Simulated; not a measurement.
Rows from a G0W0 calculation on GaS (layers cut from the bulk crystal) (G0W0 on PBE, plane waves, PAW; PAW set soft_1; 6×6×1 mesh, 291 empty bands, screening to 50 eV, PAW set soft_1 files), in eV. Spin-orbit coupling is left out.

```
row                       k  band   start       Σx  Σc at the solution      Vxc
  A   (0.000, 0.167, 0.000)    v1  -6.268  -16.629               1.701  -14.312
  B   (0.000, 0.167, 0.000)    c2  -2.352   -7.669              -3.640  -12.197
  C  (0.000, -0.500, 0.000)    v1  -7.462  -15.968               1.829  -13.444
  D   (0.000, 0.167, 0.000)    c1  -2.713  -10.449              -3.452  -15.043
  E  (0.000, -0.500, 0.000)    c1  -3.725   -8.295              -3.131  -12.054
  F  (0.000, -0.500, 0.000)    c2  -3.471   -9.546              -3.281  -13.894
```

Question: Give the quasiparticle energies and the shift of each level.

The quasiparticle equation reads E = start + Σx + Σc(E) − Vxc.

```
row  E (eV)  shift (eV)
  A  -6.884      −0.616
  B  -1.465      +0.888
  C  -8.157      −0.695
  D  -1.572      +1.142
  E  -3.097      +0.628
  F  -2.405      +1.066
```

The gap over the computed points goes from 2.54 eV to 3.79 eV.

Limits: not at the basis limit; coarse mesh for a sheet; no spin-orbit coupling.

Measured cost: 2 min on 4 threads of Arm Neoverse V2, shared host (G0W0, PBE, GaS, 4 atoms, k-mesh 6×6×1, cutoff 420 eV, 291 empty bands, screening cutoff 50 eV, contour deformation).

[Paths, hosts, dates, memory and timing lines, banners, echoed tables and standing remarks are left out of the program output.]

[Logs are printed without paths, hosts, clocks, repeated set-up lines and the standing remarks that a program may print on its own settings, such as how far it seeks lower states.]

[Runs of the session that timed out or met a known fault of the program may be left out.]

[Cells called generated may have been cut or substituted from an entry of the Crystallography Open Database or the Materials Project.]

[Hosts, paths, dates, database ids (printed as entryN), source tags and the programs' standing remarks are cut or masked in the printed files.]
